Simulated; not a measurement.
# LiTaO3 (R3c): how G0W0 depends on its starting point, part 2 of 2

How much of the starting functional survives in the G0W0 gap of LiTaO3 (R3c)?

G0W0 on several functionals, plane waves, PAW. Known limits of the many-body steps: not at the basis limit; no spin-orbit coupling.

So far. Step 2 (G0W0 on LDA): The gap on the mesh goes from 3.80 eV to 5.53 eV, a correction of +1.74 eV. Between the two edge states, bare exchange in place of the xc potential would open the gap by 10.93 eV, and correlation takes back 9.20 eV.

In doubt: masses and optical values from hybrid runs of this build are listed as unsure (steps 3, 4), which bears on the screening that GW takes from such a start.

**3. G0W0 on HSE06**

The same correction from a different start measures what one shot leaves open.

This step: G0W0 on HSE06, plane waves, PAW.

Input file input.yaml:

```yaml
crystal:
  lattice:
    - [2.577, 1.4878316437, 4.5943333333]
    - [-2.577, 1.4878316437, 4.5943333333]
    - [0.0, -2.9756632874, 4.5943333333]
  atoms:
    - { symbol: Li, position: [0.2808, 0.2808, 0.2808] }
    - { symbol: Li, position: [0.7808, 0.7808, 0.7808] }
    - { symbol: Ta, position: [0.0009, 0.0009, 0.0009] }
    - { symbol: Ta, position: [0.5009, 0.5009, 0.5009] }
    - { symbol: O, position: [0.11927, 0.3637, 0.72643] }
    - { symbol: O, position: [0.72643, 0.11927, 0.3637] }
    - { symbol: O, position: [0.3637, 0.72643, 0.11927] }
    - { symbol: O, position: [0.22643, 0.8637, 0.61927] }
    - { symbol: O, position: [0.8637, 0.61927, 0.22643] }
    - { symbol: O, position: [0.61927, 0.22643, 0.8637] }
kpoints:
  mp_grid: { grid: [4, 4, 4] }
hamiltonian:
  xc: hse06
scf:
  occupations: { method: fixed }
gw:
  n_empty_bands: 579
  ecut_chi: 180.0
  qp_bands: [v3, c3]
  qp_kpoints: band_edges
  screening: { model: contour_deformation }
```

Started as:

```bash
$ dft run input.yaml --threads 3 --pin off --max-ram 92160MiB --backend cuda --events-out ev --progress --plain --runs-dir out --devices 1 --max-vram 13GiB  # rebuilt from the run's record
```

Numbers of over 12 decimals in the logs are rounded to 6 here.

What it wrote:

```text
GPUs: using 1 of 1 available (devices: 1).
[...]
davidson cushion auto → on  (no smearing: the cushion is to keep the highest requested band from converging to the state above it; pin scf.eigensolver.cushion to override)
[...]
GPU FFT provider: cuFFT
GPU libraries: cuBLAS 13.8.2, cuFFT 12.4.0, cuSOLVER 12.3.4
Crystal: 10 atoms, lattice volume = 105.692 Å³
Basis set: ecut = 420 eV, 2079 PW (Γ)
Bands: 44, of which v1, the nominal top of the filled ones, is band 34 counted from 1 (33 counted from 0)
Symmetry: 6 space group operations
[...]
k-points: 13 of 64 (time reversal used)
[...]
GPU buffer pool allocated for 64000 grid points (all kernels)
[...]
SCF iter   1: F=—  HF=-23690.714916 eV  |F-HF|=—  |Δ(HF+E_count)|=         —  Δρ=4.15e-3  dr2=2.14e-2  ethr=1.77e-3  ⟨swp⟩=8.3  Hψ=2592  notcnv=0
[...]
SCF iter   3: F=-23690.713409 eV  HF=-23690.713095 eV  |F-HF|=3.14e-4  |Δ(HF+E_count)|=   3.20e-3  Δρ=7.75e-4  dr2=2.31e-4  ethr=3.24e-7  ⟨swp⟩=3.8  Hψ=2955  notcnv=0
SCF 1 stopped early in 3 iterations: F = -23690.713409 eV  dr2 = 2.31e-4
[...]
GPU FFT provider: cuFFT
GPU libraries: cuBLAS 13.8.2, cuFFT 12.4.0, cuSOLVER 12.3.4
[...]
GPU buffer pool allocated for 64000 grid points (all kernels)
[...]
Frozen-core exchange: fock
[...]
Internal energy: -23691.021076 eV  (E = F + TS)
E sigma→0 (E₀):  -23691.021076 eV
Fermi energy:    6.559891 eV
[...]
--- Band table (eV; the first three rows and the last of 13) ---
  k-point 0: bands = [... 30 lower, 6.0422, 6.2149, 6.5599, 6.5599, 11.9934, 11.9934, 12.3469, 14.1934, ... 2 higher]
  k-point 1: bands = [... 30 lower, 6.1349, 6.1979, 6.3775, 6.4946, 12.2718, 12.3235, 12.7529, 14.1094, ... 2 higher]
  k-point 2: bands = [... 30 lower, 6.1943, 6.1943, 6.3135, 6.3135, 12.8293, 12.8293, 13.5555, 13.5555, ... 2 higher]
  k-point 12: bands = [... 30 lower, 6.2519, 6.2519, 6.2519, 6.2519, 13.4647, 13.4647, 13.7784, 13.7784, ... 2 higher]
  guard bands above this table: 4 of the run's 44 bands. The solve was not asked for them (output.publish_guard_bands: true or output.eigenvalues: true publishes all)
[...]
0    32      6.2149   -26.1037     3.7970   -22.1643  0.7847     6.0724     6.0726  root
     0    33      6.5599   -26.0844     3.9738   -21.9983  0.7806     6.4474     6.4476  root
     0    34      6.5599   -26.0844     3.9738   -21.9983  0.7806     6.4474     6.4476  root
     0    35     11.9934   -13.1876    -4.5733   -18.2699  0.8270    12.5044    12.5024  root
     0    36     11.9934   -13.1876    -4.5733   -18.2699  0.8270    12.5044    12.5024  root
     0    37     12.3469   -13.4239    -4.5281   -18.4656  0.8227    12.8626    12.8605  root
     1    32      6.1979   -25.9264     3.9770   -21.8069  0.7806     6.0552     6.0555  root
     1    33      6.3775   -25.7404     4.0151   -21.5986  0.7780     6.2507     6.2509  root
[...]
12    34      6.2519   -25.7993     4.0209   -21.6449  0.7782     6.1181     6.1183  root
    12    35     13.4647   -13.4671    -4.7632   -18.7553  0.8134    13.9923    13.9897  root
    12    36     13.4647   -13.4671    -4.7632   -18.7553  0.8134    13.9923    13.9897  root
    12    37     13.7784   -14.6178    -4.8011   -20.0180  0.8051    14.3811    14.3775  root
[key lines of the parts left out:]
Free energy (F): -23691.021076 eV
```

The job ended after 96 s (1 × NVIDIA H100 80GB HBM3 (shared by 6 runs) with 3 threads of AMD EPYC 7R13 (Zen 3), shared host; peak memory 2.6 GiB).

This step gave:

* bands summed: 613
* RPA ε∞ on this mesh (eigenvalues): 3.791, 3.791, 3.813
* plane waves in the screening matrix: 563
* q-points in the mesh: 64
* G0W0 gap on the mesh: 6.055 eV
* k of the valence top: 0, 0, 0
* k of the conduction bottom: 0, 0, 0
* starting gap on the mesh: 5.434 eV
* Z at the valence top: 0.7806
* Z at the conduction bottom: 0.8270
* least direct G0W0 gap on the computed points: 6.055 eV

Against the run with 4×4×4 mesh, 579 empty bands, screening to 180 eV on LDA, the gap moves by +0.52 eV, while the start moved by +1.64 eV.

**4. G0W0 on PBE0**

This step: G0W0 on PBE0, plane waves, PAW.

Edit input.yaml of step 3 so:

```diff
@@ -19,3 +19,3 @@
 hamiltonian:
-  xc: hse06
+  xc: pbe0
 scf:
```

What it wrote:

```text
GPUs: using 1 of 1 available (devices: 1).
[...]
GPU FFT provider: cuFFT
GPU libraries: cuBLAS 13.8.2, cuFFT 12.4.0, cuSOLVER 12.3.4
Crystal: 10 atoms, lattice volume = 105.692 Å³
Basis set: ecut = 420 eV, 2079 PW (Γ)
Bands: 44, of which v1, the nominal top of the filled ones, is band 34 counted from 1 (33 counted from 0)
Symmetry: 6 space group operations
[...]
k-points: 13 of 64 (time reversal used)
[...]
1    32      5.8054   -25.9309     3.8339   -22.2103  0.7925     5.9186     5.9187  root
     1    33      5.9810   -25.7459     3.8716   -22.0072  0.7901     6.1136     6.1138  root
[...]
12    34      5.8579   -25.8037     3.8772   -22.0487  0.7903     5.9800     5.9801  root
    12    35     13.8469   -13.4299    -4.6311   -18.3172  0.8247    14.1036    14.1031  root
    12    36     13.8469   -13.4299    -4.6311   -18.3172  0.8247    14.1036    14.1031  root
    12    37     14.1706   -14.5989    -4.6643   -19.5908  0.8169    14.4992    14.4983  root
[key lines of the parts left out:]
Free energy (F): -23686.857966 eV
Fermi energy:    6.169252 eV
```

The job ended after 2.1 min (1 × NVIDIA H100 80GB HBM3 (shared by 6 runs) with 3 threads; peak memory 2.5 GiB).

This step gave:

```yaml
bands_summed: 613
rpa_eps_infinity_on_this_mesh_eigenvalues: 3.587, 3.587, 3.601
plane_waves_in_the_screening_matrix: 563
g0w0_gap_on_the_mesh: 6.285 eV
k_of_the_valence_top: 0, 0, 0
k_of_the_conduction_bottom: 0, 0, 0
starting_gap_on_the_mesh: 6.194 eV
least_direct_g0w0_gap_on_the_computed_points: 6.285 eV
```

Against the run with 4×4×4 mesh, 579 empty bands, screening to 180 eV on HSE06, the gap moves by +0.23 eV, while the start moved by +0.76 eV.

**5. Side by side**

All on the 4×4×4 mesh with 579 empty bands and screening to 180 eV. Times are wall times on 1 × NVIDIA H100 80GB HBM3 (shared by 6 runs) with 3 threads of AMD EPYC 7R13 (Zen 3), shared host, good to a factor of about two.

| start | starting gap (eV) | shift (eV) | G0W0 gap (eV) | RPA ε∞ (harmonic mean) | Z (valence, conduction) | time |
| --- | --- | --- | --- | --- | --- | --- |
| LDA | 3.80 | +1.74 | 5.53 | 4.94 | 0.74, 0.80 | 72 s |
| HSE06 | 5.43 | +0.62 | 6.05 | 3.80 | 0.78, 0.83 | 96 s |
| PBE0 | 6.19 | +0.09 | 6.29 | 3.59 | 0.79, 0.84 | 2.1 min |

The parts of the quasiparticle energy at the two band edges (eV; QP = start + Σx + Σc − Vxc):

| run | edge | start | Σx | Σc | Vxc | Z | QP |
| --- | --- | --- | --- | --- | --- | --- | --- |
| LDA | valence top | 7.29 | -25.95 | 4.35 | -20.98 | 0.74 | 6.68 |
| LDA | conduction bottom | 11.09 | -13.63 | -4.84 | -19.59 | 0.80 | 12.21 |
| HSE06 | valence top | 6.56 | -26.08 | 3.97 | -22.00 | 0.78 | 6.45 |
| HSE06 | conduction bottom | 11.99 | -13.19 | -4.57 | -18.27 | 0.83 | 12.50 |
| PBE0 | valence top | 6.17 | -26.10 | 3.83 | -22.41 | 0.79 | 6.31 |
| PBE0 | conduction bottom | 12.36 | -13.16 | -4.46 | -17.86 | 0.84 | 12.60 |

For a hybrid start, Vxc holds its share of exact exchange.

**6. What came out**

```
G0W0@LDA     : 5.53 eV (start 3.80 eV)
G0W0@HSE06   : 6.05 eV (start 5.43 eV)
G0W0@PBE0    : 6.29 eV (start 6.19 eV)
known limits : not at the basis limit; no spin-orbit coupling
```

What this shows: The starting gaps span 2.40 eV and the G0W0 gaps 0.75 eV. Between LDA and PBE0, 0.75 eV of the 2.40 eV survives, 31 %. PBE0 screens less than LDA (ε∞ 3.59 against 4.94). Of the 0.75 eV by which its G0W0 gap is higher, the correlation part gives +0.90 eV, and exchange with the one-particle terms, which follow the orbitals, −0.15 eV. The smallest correction, +0.09 eV, is on PBE0, the start nearest to reproducing itself. Bands and cutoff are finite, so the gap is not at the basis limit. The miss can reach some tenths of an eV and take either sign; the mesh is an error of its own. The many-body steps are scalar-relativistic: spin-orbit coupling is not in them.

[Paths, hosts, dates, memory and timing lines, banners, echoed tables and standing remarks are left out of the program output.]

[Logs are printed without paths, hosts, clocks, repeated set-up lines and the standing remarks that a program may print on its own settings, such as how far it seeks lower states.]

[Runs of the session that timed out or met a known fault of the program may be left out.]

[Cells called generated may have been cut or substituted from an entry of the Crystallography Open Database or the Materials Project.]

[Hosts, paths, dates, database ids (printed as entryN), source tags and the programs' standing remarks are cut or masked in the printed files.]
